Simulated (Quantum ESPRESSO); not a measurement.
# Calculated records

```cif
data_kmgf3
_symmetry_space_group_name_H-M 'Pm-3m'
_symmetry_Int_Tables_number 221
_cell_length_a 3.9069
_cell_length_b 3.9069
_cell_length_c 3.9069
_cell_angle_alpha 90.000
_cell_angle_beta 90.000
_cell_angle_gamma 90.000
_cell_volume 59.64
loop_
_atom_site_label
_atom_site_type_symbol
_atom_site_symmetry_multiplicity
_atom_site_Wyckoff_symbol
_atom_site_fract_x
_atom_site_fract_y
_atom_site_fract_z
_atom_site_occupancy
K1 K 1 b 0.50000 0.50000 0.50000 1
Mg1 Mg 1 a 0.00000 0.00000 0.00000 1
F1 F 3 d 0.50000 0.00000 0.00000 1
_calc_subject 'KMgF3 (Pm-3m): zone-centre phonons'
_calc_method 'DFT LDA, scalar-relativistic, plane waves, PseudoDojo norm-conserving pseudopotentials'
_calc_program 'Quantum ESPRESSO 7.5'
_calc_settings_of_one_run 'cutoff 84 Ry, 6×6×6 k-mesh, fixed occupations, response threshold 1.00e-18, field response on, q point (0, 0, 0)'
_calc_notes 'Left out of this account: PBE with PseudoDojo NC, since it is gradient-corrected and no frozen-mode check or second program bears its response out; PBEsol with PseudoDojo NC, since it is gradient-corrected and no frozen-mode check or second program bears its response out. What is said of the levels holds for those shown. These are harmonic frequencies at zero temperature: anharmonic shifts and linewidths and thermal expansion are left out.'
_calc_space_group_after_relaxation 'Pm-3m'
_calc_volume_per_atom '11.9 Å³'
_calc_gap_on_the_k_mesh '7.47 eV'
_calc_highest_optical_zone_centre_mode_no_lo_to_term '516.2 cm⁻¹'
_calc_lowest_optical_zone_centre_mode '155.4 cm⁻¹'
_calc_highest_mode_moved_by_the_lo_to_term '598.9 cm⁻¹'
_calc_mean_high_frequency_dielectric_constant '2.16'
_calc_largest_born_charge_in_size_third_of_the_trace '1.99 e'
_calc_mean_static_dielectric_constant '6.64'
_calc_imaginary_optical_modes_at_the_zone_centre_no_q_mesh_in_this_session 'none'
```

Measured cost of this study's runs, whether or not they are used above (LDA, KMgF3, 5 atoms), on shared hosts:

| program | run | k-mesh | cutoff | hardware | runs | wall time |
| --- | --- | --- | --- | --- | --- | --- |
| Quantum ESPRESSO's pw.x | SCF | 4×4×4 | 84 Ry | 4 MPI ranks of Intel Xeon Platinum 8559C (Emerald Rapids) | 1 | 4.2 s |
| Quantum ESPRESSO's pw.x | cell relaxation | 6×6×6 | 101 Ry | 4 MPI ranks of Intel Xeon Platinum 8559C (Emerald Rapids) | 1 | 42 s |
| Quantum ESPRESSO's pw.x | SCF | 6×6×6 | 84 Ry | 4 MPI ranks of Intel Xeon Platinum 8559C (Emerald Rapids) | 1 | 8.2 s |
| Quantum ESPRESSO's ph.x | phonons by linear response | 6×6×6 | 84 Ry | 4 MPI ranks of Intel Xeon Platinum 8559C (Emerald Rapids) | 1 | 5.2 min |
| Quantum ESPRESSO's dynmat.x | zone-centre modes, IR and Raman | 6×6×6 | 84 Ry | 1 thread of Intel Xeon Platinum 8559C (Emerald Rapids) | 2 | 0.56 s each |

Each time is that of one step. Some steps read the files of earlier runs, which need not all be listed here.

[Host names and launcher messages were left out of these logs when they were recorded.]

[Logs are printed without paths, hosts, clocks, repeated set-up lines and the standing remarks that a program may print on its own settings, such as how far it seeks lower states.]

[Hosts, paths, dates, database ids (printed as entryN), source tags and the programs' standing remarks are cut or masked in the printed files.]
